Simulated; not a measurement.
# Which settings matter for the resistivity of LuH2 (Fm-3m)

Wanted: the sensitivity of the electron–phonon results for LuH2 (Fm-3m) to each numerical setting, wrong inputs included.

Main program and level: unnamed code; DFT PBEsol, scalar-relativistic, plane waves, PAW.

**What experiment says.**

For LuH2 (cold-pressed pellets from as-received and ground powders, nearly identical values), “Percolation-induced resistivity drop in cold-pressed LuH2” (2023, arxiv:2304.00558) gives, by specific heat: Sommerfeld coefficient γ (electronic specific-heat coefficient from C/T vs T^2 below 7 K) 2.1 mJ/(mol K²).

Most raw output is cut from this account.

### 1. Starting point

Symmetry: Fm-3m, No. 225, cubic system. The conventional cell has a = 5.033 Å, b = 5.033 Å, c = 5.033 Å, α = 90.00°, β = 90.00°, γ = 90.00°. Lu has 8 H at 2.18 Å nearest. Nearest to H lie 4 Lu at 2.18 Å. Farther neighbours are not listed.

Structure file:

```cif
data_structure
_symmetry_space_group_name_H-M 'Fm-3m'
_symmetry_Int_Tables_number 225
_cell_length_a 5.0330
_cell_length_b 5.0330
_cell_length_c 5.0330
_cell_angle_alpha 90.000
_cell_angle_beta 90.000
_cell_angle_gamma 90.000
_cell_volume 127.49
loop_
_atom_site_label
_atom_site_type_symbol
_atom_site_symmetry_multiplicity
_atom_site_Wyckoff_symbol
_atom_site_fract_x
_atom_site_fract_y
_atom_site_fract_z
_atom_site_occupancy
Lu1 Lu 4 a 0.00000 0.00000 0.00000 1
H1 H 8 c 0.25000 0.75000 0.75000 1
```

### 2. Relaxing cell and atoms

The structure is brought to rest under this functional.

File input.yaml:

```yaml
crystal:
  lattice:
    - [0.0, 2.5165, 2.5165]
    - [2.5165, 0.0, 2.5165]
    - [2.5165, 2.5165, 0.0]
  atoms:
    - { symbol: Lu, position: [0.0, 0.0, 0.0] }
    - { symbol: H, position: [0.25, 0.25, 0.25] }
    - { symbol: H, position: [0.75, 0.75, 0.75] }
kpoints:
  mp_grid: { grid: [10, 10, 10] }
hamiltonian:
  xc: pbesol
scf:
  occupations: { method: gaussian, width: 0.1 }
output:
  forces: true
  stress: true
  eigenvalues: true
relax:
  adjacent_minimum: "off"
  f_tol: 0.005
  max_steps: 80
  cell: { stress_tol: 0.05 }
```

Run with:

```
> dft run input.yaml --threads 4 --pin off --max-ram 16384MiB --backend cpu --events-out ev --progress --plain --runs-dir out
```

Run time: 3.4 s. Hardware: 4 threads of Arm Neoverse V1, shared host; peak memory 0.35 GiB.

The steps of the relaxation:

```csv
step,energy less that of the first step (eV),largest force component (eV/Å),pressure (GPa),volume (Å³)
1,0.0000,0.0000,-4.06,31.87
2,0.0562,0.0000,10.41,27.87
3,-0.0193,0.0000,-0.53,30.64
4,-0.0197,0.0000,-0.01,30.48
5,-0.0185,0.0000,-0.03,30.48
```

The log counts 1 steps on a newly chosen plane-wave basis, not all of them marked here; energy and pressure can jump at such steps. Relaxation step 2 was tried and not accepted.

```csv
"conventional cell, symmetrised",before,after,change
a (Å),5.033,4.958,-1.5 %
b (Å),5.033,4.958,-1.5 %
c (Å),5.033,4.958,-1.5 %
volume (Å³/atom),10.62,10.16,-4.4 %
```

The relaxed structure:

```xyz
3
Lattice="0.0000 2.4792 2.4792 2.4792 0.0000 2.4792 2.4792 2.4792 0.0000" Properties=species:S:1:pos:R:3 pbc="T T T"
Lu    0.0000    0.0000    0.0000
H     1.2396    1.2396    1.2396
H     3.7188    3.7188    3.7188
```

Numbers from this step:

| Item | Value |
| --- | --- |
| pressure | -0.02956 GPa |
| volume per atom | 10.16 Å³/atom |
| metallic on mesh | yes |
| gap on the k-mesh | 0 eV |

The largest force is now zero by symmetry and the largest stress component 0.030 GPa, small enough for phonons.

### 3. Resistivity: k mesh 12×12×12

The k mesh carries the ground state and the response; it alone departs from the middle rung (q 2×2×2, k 8×8×8, scattering 12×12×12, Methfessel–Paxton 0.2 eV or Gaussian 0.15 eV for a magnet, default cutoff).

File input.yaml:

```yaml
crystal:
  lattice:
    - [0.0, 2.4792260536, 2.4792260536]
    - [2.4792260536, 0.0, 2.4792260536]
    - [2.4792260536, 2.4792260536, 0.0]
  atoms:
    - { symbol: Lu, position: [0.0, 0.0, 0.0] }
    - { symbol: H, position: [0.25, 0.25, 0.25] }
    - { symbol: H, position: [0.75, 0.75, 0.75] }
kpoints:
  mp_grid: { grid: [12, 12, 12] }
hamiltonian:
  xc: pbesol
scf:
  occupations: { method: methfessel_paxton, width: 0.2 }
output:
  eigenvalues: true
phonons:
  method: dfpt
  qmesh: [2, 2, 2]
  temperatures: { t_max: 1000, t_step: 50 }
  qpath:
    path:
      - [[0.0, 0.0, 0.0], [0.5, 0.0, 0.5], [0.625, 0.25, 0.625]]
      - [[0.375, 0.375, 0.75], [0.0, 0.0, 0.0], [0.5, 0.5, 0.5], [0.5, 0.25, 0.75], [0.5, 0.0, 0.5]]
    npoints: 10
  electrical_resistivity:
    mesh: [12, 12, 12]
    temperatures: [20.0, 50.0, 80.0, 100.0, 150.0, 200.0, 273.0, 300.0, 400.0, 500.0, 600.0, 800.0]
  superconductivity: { mesh: [12, 12, 12], eliashberg_equations: false }
```

Run time: 49 s. Hardware: 4 threads; peak memory 0.95 GiB.

Numbers from this step:

* zero point energy: 0.4284 eV/cell
* share of imaginary modes in the plain interpolation between solved wavevectors: 0
* highest frequency, solved or plainly interpolated: 1212 cm⁻¹
* Debye temperature (second moment): 1670 K
* resistivity at 300 K: 10.76 μΩ cm
* coupling constant λ: 0.2511
* density of states at the Fermi level: 0.2893 states/eV a spin and cell
* log mean phonon energy ħω_log: 26.39 meV
* transport coupling constant λ_tr: 0.3202, 0.3202, 0.3202 (xx, yy, zz)
* Drude plasma energy: 5.111, 5.111, 5.111 eV (xx, yy, zz)
* resistivity times mean free path: 13.76, 13.76, 13.76 × 10⁻¹⁶ Ω m² (xx, yy, zz)
* second-moment phonon energy ħω₂: 72.27 meV

Solved on the 2×2×2 mesh alone; all other wavevectors are interpolated. Phonon branches along the path, in cm⁻¹:

| point | branch 1 | branch 2 | branch 3 | branch 4 | branch 5 | branch 6 | branch 7 | branch 8 | branch 9 |
| --- | --- | --- | --- | --- | --- | --- | --- | --- | --- |
| Γ | 0 | 0 | 0 | 997 | 997 | 997 | 1212 | 1212 | 1212 |
| halfway | 85 | 85 | 119 | 1036 | 1036 | 1087 | 1120 | 1162 | 1162 |
| X | 117 | 117 | 162 | 1027 | 1082 | 1082 | 1116 | 1116 | 1180 |
| halfway | 115 | 119 | 158 | 1030 | 1080 | 1081 | 1116 | 1117 | 1174 |
| U | 111 | 124 | 146 | 1037 | 1076 | 1082 | 1112 | 1116 | 1162 |
| jump to K | 111 | 124 | 146 | 1037 | 1076 | 1082 | 1112 | 1116 | 1162 |
| halfway | 78 | 89 | 115 | 1030 | 1058 | 1064 | 1132 | 1141 | 1163 |
| Γ | 0 | 0 | 0 | 997 | 997 | 997 | 1212 | 1212 | 1212 |
| halfway | 66 | 66 | 105 | 1031 | 1031 | 1037 | 1163 | 1163 | 1169 |
| L | 88 | 88 | 133 | 1034 | 1034 | 1055 | 1139 | 1139 | 1147 |
| halfway | 101 | 116 | 135 | 1050 | 1054 | 1071 | 1119 | 1136 | 1138 |
| W | 111 | 137 | 137 | 1049 | 1054 | 1096 | 1096 | 1142 | 1148 |
| halfway | 114 | 122 | 154 | 1034 | 1072 | 1085 | 1110 | 1124 | 1169 |
| X | 117 | 117 | 162 | 1027 | 1082 | 1082 | 1116 | 1116 | 1180 |

The Eliashberg function α²F has structure finer than the step of the table below, so its rows give means over 5 meV, whole bins alone (the curve runs from 0.587 to 150 meV). Peaks (meV: height): α²F 17.0: 0.315, 132.0: 0.271, 140.3: 0.455; α²F tr 17.0: 0.484, 132.0: 0.382, 140.3: 0.639.

Table of Eliashberg function α²F by phonon energy; means over each step:

```csv
phonon energy (meV),α²F,α²F tr
5,0.00120,1.6e-4
10,0.0349,0.0419
15,0.200,0.259
20,0.0359,0.0585
25,0,0
30,0,0
35,0,0
40,0,0
45,0,0
50,0,0
55,0,0
60,0,0
65,0,0
70,0,0
75,0,0
80,0,0
85,0,0
90,0,0
95,0,0
100,0,0
105,0,0
110,0,0
115,0,0
120,0,0
125,0.00765,0.00399
130,0.171,0.232
135,0.171,0.216
140,0.390,0.523
145,0.155,0.147
```

Resistivity, by row:

| T (K) | ρ_xx (μΩ cm) | ρ_yy | ρ_zz | ρ by Ziman's lowest order, mean | ρ by relaxation times, mean | within 2 % of the coarser mesh |
| --- | --- | --- | --- | --- | --- | --- |
| 20 | 0.005714 | 0.005714 | 0.005714 | 0.01372 | 0.007866 | no |
| 50 | 0.5086 | 0.5086 | 0.5086 | 0.73 | 0.4787 | yes |
| 80 | 1.762 | 1.762 | 1.762 | 1.994 | 1.499 | yes |
| 100 | 2.647 | 2.647 | 2.647 | 2.852 | 2.207 | yes |
| 150 | 4.712 | 4.712 | 4.712 | 4.917 | 3.879 | yes |
| 200 | 6.675 | 6.675 | 6.675 | 6.937 | 5.485 | yes |
| 273 | 9.617 | 9.617 | 9.617 | 10.02 | 7.91 | yes |
| 300 | 10.76 | 10.76 | 10.76 | 11.23 | 8.858 | yes |
| 400 | 15.26 | 15.26 | 15.26 | 15.99 | 12.61 | yes |
| 500 | 20.05 | 20.05 | 20.05 | 21.03 | 16.63 | yes |
| 600 | 24.96 | 24.96 | 24.96 | 26.19 | 20.77 | yes |
| 800 | 34.85 | 34.85 | 34.85 | 36.55 | 29.12 | yes |

Some points of the scattering mesh along the symmetry lines, up to three branches each (those of largest λ), at most 39 rows; the frequencies are those of the scattering step, which can differ from the solved and plainly interpolated ones; single rows converge slowly. Mode couplings:

```
    q1      q2      q3  branch  ħω (meV)     λ_q  half width (meV)
0.3333       0  0.3333       3     17.67   0.123             0.035
0.3333       0  0.3333       7     140.5  0.0333             0.597
0.3333       0  0.3333       8     141.1  0.0244             0.442
  0.25    0.25     0.5       3     15.62   0.195            0.0432
  0.25    0.25     0.5       6     135.3  0.0206             0.343
  0.25    0.25     0.5       7     136.3  0.0188             0.317
0.3333  0.3333  0.3333       1      9.75  0.0237           0.00205
0.3333  0.3333  0.3333       2      9.75  0.0237           0.00205
0.3333  0.3333  0.3333       3     15.11   0.122            0.0253
   0.5  0.3333  0.6667       1     13.19  0.0741            0.0117
   0.5  0.3333  0.6667       2     15.72  0.0303           0.00682
   0.5  0.3333  0.6667       3     16.82  0.0893            0.0229
   0.5       0     0.5       1     14.47  0.0326           0.00621
   0.5       0     0.5       2     14.47  0.0326           0.00621
   0.5       0     0.5       7     138.4  0.0242             0.421
```

The Eliashberg function α²F has structure finer than the step of the table below, so its rows give means over 5 meV, whole bins alone (the curve runs from 0.587 to 150 meV). Peaks (meV: height): α²F 17.0: 0.315, 132.0: 0.271, 140.3: 0.455; Lu 13.5: 0.174, 17.0: 0.315; H 132.0: 0.270, 140.3: 0.454.

Eliashberg function α²F against phonon energy; means over each step:

```csv
phonon energy (meV),α²F,Lu,H
5,0.00120,0.00119,0
10,0.0349,0.0347,1.3e-4
15,0.200,0.200,3.5e-4
20,0.0359,0.0359,3.9e-5
25,0,0,0
30,0,0,0
35,0,0,0
40,0,0,0
45,0,0,0
50,0,0,0
55,0,0,0
60,0,0,0
65,0,0,0
70,0,0,0
75,0,0,0
80,0,0,0
85,0,0,0
90,0,0,0
95,0,0,0
100,0,0,0
105,0,0,0
110,0,0,0
115,0,0,0
120,0,0,0
125,0.00765,4.3e-5,0.00761
130,0.171,3.5e-4,0.170
135,0.171,1.9e-4,0.171
140,0.390,3.6e-4,0.390
145,0.155,8.8e-5,0.155
```

λ by element:

| share in the modes' patterns | λ |
| --- | --- |
| Lu | 0.1841 |
| H | 0.06696 |

λ by pair of elements:

```
motions of the sites of         λ
                  Lu-Lu    0.2122
                   Lu-H  -0.03658
                    H-H   0.07545
```

Largest shares of lambda; single rows converge slowly. Strongest modes:

| q1 | q2 | q3 | star | branch | ħω (meV) | λ_q | half width (meV) |
| --- | --- | --- | --- | --- | --- | --- | --- |
| 0.08333 | 0.25 | -0.4167 | 48 | 3 | 16.8 | 0.1741 | 0.04467 |
| 0.08333 | 0.1667 | -0.5 | 48 | 3 | 16.35 | 0.1692 | 0.04111 |
| 0.08333 | 0.25 | -0.3333 | 48 | 3 | 16.5 | 0.1678 | 0.0415 |
| 0.08333 | 0.25 | -0.25 | 48 | 3 | 16.04 | 0.1588 | 0.03714 |
| 0.08333 | 0.25 | -0.5 | 48 | 3 | 16.8 | 0.1585 | 0.04067 |
| 0.08333 | 0.1667 | 0.4167 | 48 | 3 | 15.54 | 0.1329 | 0.02916 |
| 0.1667 | 0.3333 | -0.4167 | 48 | 3 | 16.96 | 0.129 | 0.03374 |
| 0.08333 | 0.3333 | -0.5 | 48 | 3 | 17.93 | 0.1225 | 0.0358 |

300 K. The cumulative share of the conductivity, along x by mean free path:

```csv
mean free path (nm),"cumulative share of the conductivity, along x"
7.94,0.00358
8.91,0.00859
10,0.0214
11.2,0.0704
12.6,0.383
14.1,0.826
15.8,0.991
```

Resistivity by mesh:

```csv
mesh,T (K),mean rho (μΩ cm)
12x12x12,20,0.005714
12x12x12,300,10.76
12x12x12,800,34.85
6x6x6,20,0.00585
6x6x6,300,10.58
6x6x6,800,34.68
3x3x3,20,0.004919
3x3x3,300,9.496
3x3x3,800,32.2
```

No LO-TO term; unit eigenvectors of the mass-weighted matrix. Modes at Γ, with each element's share of the kinetic energy:

```csv
mode,frequency (cm⁻¹),symmetry,Lu %,H %
1,0.0,T1u,99,1
2,0.0,T1u,99,1
3,0.0,T1u,99,1
4,996.6,T1u,1,99
5,996.6,T1u,1,99
6,996.6,T1u,1,99
7,1211.7,T2g,0,100
8,1211.7,T2g,0,100
9,1211.7,T2g,0,100
```

Displacements in mode 4 (996.6 cm⁻¹), the largest set to 1:
```
Lu1  0.00 -0.01 -0.01
H2   0.00  0.46  1.00
H3   0.00  0.46  1.00
```

Displacements in mode 7 (1211.7 cm⁻¹), the largest set to 1:
```
Lu1  0.00  0.00  0.00
H2   0.60 -0.36 -1.00
H3  -0.60  0.36  1.00
```

Harmonic. Thermo, by row:

| T (K) | F_vib (meV/atom) | S (J/mol-atom/K) | C_V (J/mol-atom/K) |
| --- | --- | --- | --- |
| 0 | 142.8 | 0 | 0 |
| 50 | 142.5 | 1.817 | 3.934 |
| 100 | 140.6 | 5.625 | 6.756 |
| 150 | 136.9 | 8.552 | 7.618 |
| 200 | 131.8 | 10.83 | 8.279 |
| 250 | 125.7 | 12.78 | 9.256 |
| 300 | 118.6 | 14.57 | 10.55 |
| 350 | 110.6 | 16.31 | 11.99 |
| 400 | 101.7 | 18 | 13.42 |
| 450 | 91.96 | 19.66 | 14.75 |
| 500 | 81.35 | 21.28 | 15.94 |
| 550 | 69.91 | 22.85 | 16.99 |
| 600 | 57.68 | 24.37 | 17.89 |
| 650 | 44.67 | 25.83 | 18.67 |
| 700 | 30.91 | 27.24 | 19.34 |
| 750 | 16.45 | 28.59 | 19.93 |
| 800 | 1.29 | 29.89 | 20.43 |
| 850 | -14.53 | 31.15 | 20.86 |
| 900 | -30.98 | 32.35 | 21.24 |
| 950 | -48.05 | 33.51 | 21.57 |
| 1000 | -65.71 | 34.62 | 21.86 |

Some states were left unconverged by the eigensolver. By its own test the run is not converged in the mesh. λ = 0.251 and 10.8 μΩ cm at 300 K.

### 4. Coupling and resistivity: k mesh 6×6×6

Changes to input.yaml since step 3:

```diff
@@ -10,3 +10,3 @@
 kpoints:
-  mp_grid: { grid: [12, 12, 12] }
+  mp_grid: { grid: [6, 6, 6] }
 hamiltonian:
```

The mesh is coarser, and so cheaper.

Elapsed: 18 s, on 4 threads; peak memory 0.54 GiB.

This step gave:

- zero point energy: 0.4272 eV/cell
- Debye temperature (second moment): 1665 K
- resistivity at 300 K: 11.11 μΩ cm
- coupling constant λ: 0.2573
- log mean phonon energy ħω_log: 25.87 meV
- transport coupling constant λ_tr: 0.3287, 0.3287, 0.3287 (xx, yy, zz)
- second-moment phonon energy ħω₂: 71.24 meV

Some points of the scattering mesh along the symmetry lines, up to three branches each (those of largest λ), at most 39 rows; the frequencies are those of the scattering step, which can differ from the solved and plainly interpolated ones; single rows converge slowly. Mode couplings:

| q1 | q2 | q3 | branch | ħω (meV) | λ_q | half width (meV) |
| --- | --- | --- | --- | --- | --- | --- |
| 0.3333 | 0 | 0.3333 | 3 | 17.51 | 0.129 | 0.036 |
| 0.3333 | 0 | 0.3333 | 7 | 140.1 | 0.0326 | 0.582 |
| 0.3333 | 0 | 0.3333 | 8 | 141.2 | 0.0245 | 0.443 |
| 0.25 | 0.25 | 0.5 | 3 | 15.45 | 0.203 | 0.044 |
| 0.25 | 0.25 | 0.5 | 6 | 134.5 | 0.0205 | 0.337 |
| 0.25 | 0.25 | 0.5 | 7 | 136.1 | 0.0188 | 0.317 |
| 0.3333 | 0.3333 | 0.3333 | 1 | 9.69 | 0.024 | 0.00205 |
| 0.3333 | 0.3333 | 0.3333 | 2 | 9.69 | 0.024 | 0.00205 |
| 0.3333 | 0.3333 | 0.3333 | 3 | 14.88 | 0.129 | 0.0261 |
| 0.5 | 0.3333 | 0.6667 | 1 | 13.22 | 0.0747 | 0.0119 |
| 0.5 | 0.3333 | 0.6667 | 2 | 15.62 | 0.0308 | 0.00684 |
| 0.5 | 0.3333 | 0.6667 | 3 | 16.63 | 0.0923 | 0.0232 |
| 0.5 | 0 | 0.5 | 1 | 14.6 | 0.032 | 0.0062 |
| 0.5 | 0 | 0.5 | 2 | 14.6 | 0.032 | 0.0062 |
| 0.5 | 0 | 0.5 | 7 | 138.7 | 0.0241 | 0.421 |

Some states were left unconverged by the eigensolver. By its own test the run is not converged in the mesh. λ = 0.257 and 11.1 μΩ cm at 300 K, against 0.251 and 10.8 in the run with k mesh 12×12×12 (+2.5 % and +3.3 %).

### 5. Resistivity: scattering mesh 20×20×20

Changes to input.yaml since step 4:

```diff
@@ -10,3 +10,3 @@
 kpoints:
-  mp_grid: { grid: [6, 6, 6] }
+  mp_grid: { grid: [8, 8, 8] }
 hamiltonian:
@@ -27,4 +27,4 @@
   electrical_resistivity:
-    mesh: [12, 12, 12]
+    mesh: [20, 20, 20]
     temperatures: [20.0, 50.0, 80.0, 100.0, 150.0, 200.0, 273.0, 300.0, 400.0, 500.0, 600.0, 800.0]
-  superconductivity: { mesh: [12, 12, 12], eliashberg_equations: false }
+  superconductivity: { mesh: [20, 20, 20], eliashberg_equations: false }
```

Wall time 45 s (4 threads); peak memory 0.89 GiB; 2.8 min of CPU time.

This step gave:

```
zero point energy                                 : 0.4246 eV/cell
highest frequency, solved or plainly interpolated : 1183 cm⁻¹
Debye temperature (second moment)                 : 1656 K
resistivity at 300 K                              : 11.36 μΩ cm
coupling constant λ                               : 0.2583
density of states at the Fermi level              : 0.287 states/eV a spin and cell
log mean phonon energy ħω_log                     : 24.95 meV
transport coupling constant λ_tr                  : 0.3346, 0.3346, 0.3346 (xx, yy, zz)
Drude plasma energy                               : 5.124, 5.124, 5.124 eV (xx, yy, zz)
resistivity times mean free path                  : 13.77, 13.77, 13.77 × 10⁻¹⁶ Ω m² (xx, yy, zz)
second-moment phonon energy ħω₂                   : 70.25 meV
```

The Eliashberg function α²F has structure finer than the step of the table below, so its rows give means over 5 meV, whole bins alone (the curve runs from 0.573 to 146 meV). Peaks (meV: height): α²F 15.5: 0.303, 128.9: 0.245, 140.3: 0.501; α²F tr 15.5: 0.436, 130.0: 0.353, 140.3: 0.734.

The Eliashberg function α²F by phonon energy; means over each step:

```
phonon energy (meV)      α²F  α²F tr
                  5  0.00117  1.4e-4
                 10   0.0447  0.0529
                 15    0.209   0.285
                 20   0.0156  0.0281
                 25        0       0
                 30        0       0
                 35        0       0
                 40        0       0
                 45        0       0
                 50        0       0
                 55        0       0
                 60        0       0
                 65        0       0
                 70        0       0
                 75        0       0
                 80        0       0
                 85        0       0
                 90        0       0
                 95        0       0
                100        0       0
                105        0       0
                110        0       0
                115        0       0
                120   2.5e-5       0
                125   0.0172  0.0165
                130    0.209   0.289
                135    0.192   0.218
                140    0.403   0.534
```

Some states were left unconverged by the eigensolver. By its own test the run is not converged in the mesh. λ = 0.258 and 11.4 μΩ cm at 300 K, against 0.251 and 10.8 in the run with k mesh 12×12×12 (+2.9 % and +5.6 %). Other meshes differ between these two runs as well, so not all of this comes from the named setting.

### 6. Resistivity, another input

A looser SCF threshold would shorten the ground state.

input.yaml, the sections that differ from step 5:

```yaml
kpoints:
  mp_grid: { grid: [6, 6, 6] }
scf:
  occupations: { method: methfessel_paxton, width: 0.2 }
  max_iter: 70
  convergence: { dr2_threshold: 0.001 }
phonons:
  method: dfpt
  qmesh: [2, 2, 2]
  temperatures: { t_max: 1000, t_step: 50 }
  qpath:
    path:
      - [[0.0, 0.0, 0.0], [0.5, 0.0, 0.5], [0.625, 0.25, 0.625]]
      - [[0.375, 0.375, 0.75], [0.0, 0.0, 0.0], [0.5, 0.5, 0.5], [0.5, 0.25, 0.75], [0.5, 0.0, 0.5]]
    npoints: 10
  electrical_resistivity:
    mesh: [8, 8, 8]
    temperatures: [20.0, 50.0, 80.0, 100.0, 150.0, 200.0, 273.0, 300.0, 400.0, 500.0, 600.0, 800.0]
  superconductivity: { mesh: [8, 8, 8], eliashberg_equations: false }
  electron_occupations: "off"
# crystal, hamiltonian, output: as in step 5
```

Elapsed: 12 s, on 4 threads; peak memory 0.52 GiB.

The run finished. A setting was moved off its sound value on purpose, so it serves as a test and not as the result.

The fault put into the input: a loose SCF threshold.

The input has a loose SCF threshold; the first mend is to tighten the threshold, since response needs a precise density.

### 7. Electron–phonon run, another input

Exact exchange is asked for in the same input.

This step: DFT HSE06, scalar-relativistic, plane waves, PAW.

Changes to input.yaml since step 6:

```diff
@@ -12,3 +12,3 @@
 hamiltonian:
-  xc: pbesol
+  xc: hse06
 scf:
@@ -16,3 +16,2 @@
   max_iter: 70
-  convergence: { dr2_threshold: 0.001 }
 output:
```

The job ended after 0.03 s (4 threads; peak memory 0.032 GiB).

The program refused the input before any cycle.

The program's message: “Error: phonons.electrical_resistivity / phonons.superconductivity / phonons.carrier_mobility with hamiltonian.xc: <hybrid> — the change of the exact-exchange operator with a displacement is not formed …”

The change that led to it: xc = "hse06".

The input has a hybrid functional; the first mend is to keep a semilocal functional here, or ask for couplings at a supercell's wavevectors.

### 8. Electron–phonon run, another input

A lower cutoff would make every step cheaper, so it is tried.

This step: DFT PBEsol, scalar-relativistic, plane waves, PAW.

Changes to input.yaml since step 7:

```diff
@@ -12,3 +12,3 @@
 hamiltonian:
-  xc: hse06
+  xc: pbesol
 scf:
@@ -18,2 +18,4 @@
   eigenvalues: true
+basis:
+  ecutwfc: 180.0
 phonons:
```

Wall time 6.7 s (4 threads); peak memory 0.47 GiB.

The run finished. A setting was moved off its sound value on purpose, so it serves as a test and not as the result.

The fault put into the input: a cutoff far too low (ecut = 180).

The input has a cutoff far too low; the first mend is to go back to the cutoff that the potentials need.

[end of part 1 of 3]

[Logs are printed without paths, hosts, clocks, repeated set-up lines and the standing remarks that a program may print on its own settings, such as how far it seeks lower states.]

[Hosts, paths, dates, database ids (printed as entryN), source tags and the programs' standing remarks are cut or masked in the printed files.]
